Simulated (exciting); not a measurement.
# As K-edge absorption of LiAsF6, all-electron BSE, part 3 of 3

Aim: the As K absorption edge of LiAsF6 with the electron–hole interaction treated explicitly, and what each term of the kernel does.

exciting sodium; X-ray absorption, core-level Bethe-Salpeter equation, exchange and statically screened direct term, Tamm-Dancoff, all-electron LAPW+lo LDA.

So far. Step 6 (Exchange alone): Maxima (height): 6.3 eV (0.64). The spectrum is that of the independent-particle run within 1 %. Step 7 (Direct term alone): Maxima (height): 0.1 eV (1.00). The spectrum is that of the singlet run within 1 %.

## (8) Coarser mesh

Changed against the first singlet run: k mesh from 3×3×3 to 2×2×2.

input.xml

```
<input>
  <title>LiAsF6</title>
  <structure speciespath="." autormt="false" epslat="1.0e-5">
    <crystal>
      <basevect>4.6168755223 2.6655543256 8.1712307263</basevect>
      <basevect>-4.6168755223 2.6655543256 8.1712307263</basevect>
      <basevect>0.0000000000 -5.3311086512 8.1712307263</basevect>
    </crystal>
    <species speciesfile="As.xml" rmt="1.852">
      <atom coord="0.0000000000 0.0000000000 0.0000000000"/>
    </species>
    <species speciesfile="F.xml" rmt="1.342">
      <atom coord="0.2292294700 0.6499861600 0.8881043600"/>
      <atom coord="0.8881043600 0.2292294700 0.6499861600"/>
      <atom coord="0.6499861600 0.8881043600 0.2292294700"/>
      <atom coord="0.1118956400 0.7707705300 0.3500138400"/>
      <atom coord="0.3500138400 0.1118956400 0.7707705300"/>
      <atom coord="0.7707705300 0.3500138400 0.1118956400"/>
    </species>
    <species speciesfile="Li.xml" rmt="1.946">
      <atom coord="0.5000000000 0.5000000000 0.5000000000"/>
    </species>
  </structure>
  <groundstate do="skip" xctype="LDA_PW" ngridk="3 3 3" rgkmax="6.5" gmaxvr="14" nempty="8" swidth="0.001" maxscl="100" epsengy="1e-5"/>
  <xs xstype="BSE" ngridk="2 2 2" ngridq="2 2 2" vkloff="0.097 0.273 0.493" rgkmax="6.5" nempty="35" gqmax="3" lmaxapwwf="5" lmaxemat="2" broad="0.03932" tevout="true">
    <energywindow intv="429.338 430.955" points="439"/>
    <screening screentype="full" nempty="60"/>
    <BSE xas="true" xasspecies="1" xasatom="1" xasedge="K" bsetype="singlet" nstlxas="1 31"/>
    <qpointset>
      <qpoint>0 0 0</qpoint>
    </qpointset>
    <plan>
      <doonly task="xsgeneigvec"/>
      <doonly task="writepmatxs"/>
      <doonly task="scrgeneigvec"/>
      <doonly task="scrwritepmat"/>
      <doonly task="screen"/>
      <doonly task="scrcoulint"/>
      <doonly task="exccoulint"/>
    </plan>
  </xs>
</input>
```

input.xml for the last start (plan only)

```
  <plan>
    <doonly task="bse"/>
  </plan>
```

The run is started by

```bash
OMP_NUM_THREADS=1 mpirun -n 4 exciting
OMP_NUM_THREADS=4 exciting
```

Numbers of over 12 decimals in the logs are rounded to 6 here.

The program printed:

```text
| EXCITING SODIUM started for task xsgeneigvec ( 301)                          =
One-shot GS runs for BSE calculations
One-shot GS runs for k+qmt/2 grids
Info(xsgeneigvec): Generating eigenvectors for Q-point      1
Info(xsgeneigvec): Generation of eigenvectors finished
| EXCITING SODIUM started for task writepmatxs ( 320)                          =
Info(writepmatxs): Momentum matrix elements finished
| EXCITING SODIUM started for task scrgeneigvec ( 401)                         =
One-shot GS runs for BSE calculations
One-shot GS runs for k+qmt/2 grids
[...]
Info(setup_bse_block): Setting up RR part of hamiltonian
Info(setup_bse_block): Singlet spin state
Info(bse): Diagonalizing RR Hamiltonian (TDA)
Info(bse): Invoking Lapack routine ZHEEVR
       496 eigen solutions found in the interval:
         i1=       1 i2=     496
Info(bse): Writing excition energies and oscillator strengths to text file.
Info(makespectrum_dist): Making spectrum using formula for coupling with time reversed AR basis.
Info(makespectrum_dist): Using formalism for vanishing momentum transfer.
Info(writederived): Writing quantities derived from the macroscopic dielectric function.
Info(bselauncher): Spectrum finished for iqmt=  1
Info(bselauncher): All done for BSE type singlet
```

Elapsed: 3 min, on 4 MPI ranks of Arm Neoverse V2, shared host.

Wall time by task: xsgeneigvec 9.7 s, writepmatxs 4.5 s, scrgeneigvec 8.9 s, scrwritepmat 5.5 s, screen 29 s, scrcoulint 21 s, exccoulint 95 s, bse 0.76 s.

These settings are cheaper. Against the singlet run the r.m.s. difference is 5 %. The first bright state moves from 0.12 to 0.20 eV. The lowest bare transition of this run lies at 0.31 eV, against 0.15. A coarse mesh samples few band energies, and it inflates the long-range part of the attraction.

| E (eV) | first run | this run |
| --- | --- | --- |
| -7.0 | 0.02 | 0.02 |
| -6.0 | 0.03 | 0.03 |
| -5.0 | 0.04 | 0.04 |
| -4.0 | 0.07 | 0.06 |
| -3.0 | 0.11 | 0.10 |
| -2.0 | 0.21 | 0.19 |
| -1.0 | 0.48 | 0.44 |
| 0.0 | 0.99 | 0.96 |
| 1.0 | 0.60 | 0.65 |
| 2.0 | 0.26 | 0.27 |
| 3.0 | 0.14 | 0.15 |
| 4.0 | 0.11 | 0.12 |
| 5.0 | 0.10 | 0.10 |
| 6.0 | 0.09 | 0.09 |
| 7.0 | 0.08 | 0.08 |
| 8.0 | 0.06 | 0.06 |
| 9.0 | 0.05 | 0.05 |
| 10.0 | 0.05 | 0.05 |
| 11.0 | 0.06 | 0.06 |
| 12.0 | 0.06 | 0.06 |
| 13.0 | 0.06 | 0.06 |
| 14.0 | 0.06 | 0.06 |
| 15.0 | 0.06 | 0.06 |
| 16.0 | 0.05 | 0.05 |
| 17.0 | 0.04 | 0.04 |
| 18.0 | 0.04 | 0.04 |
| 19.0 | 0.04 | 0.04 |
| 20.0 | 0.04 | 0.04 |
| 21.0 | 0.04 | 0.04 |
| 22.0 | 0.04 | 0.04 |

## (9) The levels of theory side by side

| level | curve passes 0.15 (eV) | highest maximum (eV) | its height |
| --- | --- | --- | --- |
| IP | 4.0 | 6.3 | 0.64 |
| RPA | 4.0 | 6.3 | 0.64 |
| direct only | -2.4 | 0.1 | 1.00 |
| singlet | -2.4 | 0.1 | 1.00 |

| E (eV) | IP | RPA | direct only | singlet |
| --- | --- | --- | --- | --- |
| -7.0 | 0.01 | 0.01 | 0.02 | 0.02 |
| -6.0 | 0.01 | 0.01 | 0.03 | 0.03 |
| -5.0 | 0.01 | 0.01 | 0.04 | 0.04 |
| -4.0 | 0.01 | 0.01 | 0.07 | 0.07 |
| -3.0 | 0.01 | 0.01 | 0.11 | 0.11 |
| -2.0 | 0.02 | 0.02 | 0.21 | 0.21 |
| -1.0 | 0.02 | 0.02 | 0.48 | 0.48 |
| 0.0 | 0.03 | 0.03 | 0.99 | 0.99 |
| 1.0 | 0.03 | 0.03 | 0.60 | 0.60 |
| 2.0 | 0.05 | 0.05 | 0.26 | 0.26 |
| 3.0 | 0.08 | 0.08 | 0.14 | 0.14 |
| 4.0 | 0.15 | 0.15 | 0.11 | 0.11 |
| 5.0 | 0.34 | 0.34 | 0.10 | 0.10 |
| 6.0 | 0.61 | 0.61 | 0.09 | 0.09 |
| 7.0 | 0.54 | 0.54 | 0.08 | 0.08 |
| 8.0 | 0.36 | 0.36 | 0.06 | 0.06 |
| 9.0 | 0.29 | 0.29 | 0.05 | 0.05 |
| 10.0 | 0.23 | 0.23 | 0.05 | 0.05 |
| 11.0 | 0.17 | 0.17 | 0.06 | 0.06 |
| 12.0 | 0.12 | 0.12 | 0.06 | 0.06 |
| 13.0 | 0.10 | 0.10 | 0.06 | 0.06 |
| 14.0 | 0.09 | 0.09 | 0.06 | 0.06 |
| 15.0 | 0.09 | 0.09 | 0.06 | 0.06 |
| 16.0 | 0.09 | 0.09 | 0.05 | 0.05 |
| 17.0 | 0.10 | 0.10 | 0.04 | 0.04 |
| 18.0 | 0.09 | 0.09 | 0.04 | 0.04 |
| 19.0 | 0.07 | 0.07 | 0.04 | 0.04 |
| 20.0 | 0.07 | 0.07 | 0.04 | 0.04 |
| 21.0 | 0.07 | 0.07 | 0.04 | 0.04 |
| 22.0 | 0.07 | 0.07 | 0.04 | 0.04 |

## (10) Summary of results

- absorber and edge: As K, atom 1
- surroundings: 6 F at 1.74 Å (octahedral, site symmetry -3)
- first bright state: 0.12 eV from the Kohn–Sham onset, on this mesh
- highest maximum: 0.1 eV
- cost of the BSE run: 11 min on 4 MPI ranks of Arm Neoverse V2, shared host; the last task ran on as many threads

In words: Is a core exciton bound? Undecided on this mesh: the first bright state (over 5 % of the brightest) lies at 0.12 eV from the Kohn–Sham onset and at -0.03 eV from the lowest bare transition of its own mesh; weaker or dark states reach down to -5.81 eV. Exchange alone changes the independent-particle spectrum by 0.0 % r.m.s. Leaving exchange out of the full kernel changes the spectrum by 0.0 % r.m.s. Binding energies aren't converged on 27 k points, and fine structure above the first lines is partly noise of the mesh. The kernel cutoff is low for a compact core orbital, so the effect of exchange is a lower bound. The zero comes from the unshifted 3×3×3 ground-state mesh; it is exact only where the band minimum lies on that mesh. The Kohn–Sham onset, 11695 eV, is no photon energy (tabulated edge of the element: 11867 eV): the scale needs a rigid shift. Bands and screening come from semilocal DFT, whose small gap overscreens. Vibrations and energy-dependent lifetimes are left out. The structure is a Materials Project entry, computed there, and may be a hypothetical form.

[Banner, clock and machine lines of the logs are left out without a mark of their own.]

[Logs are printed without paths, hosts, clocks, repeated set-up lines and the standing remarks that a program may print on its own settings, such as how far it seeks lower states.]

[Hosts, paths, dates, database ids (printed as entryN), source tags and the programs' standing remarks are cut or masked in the printed files.]
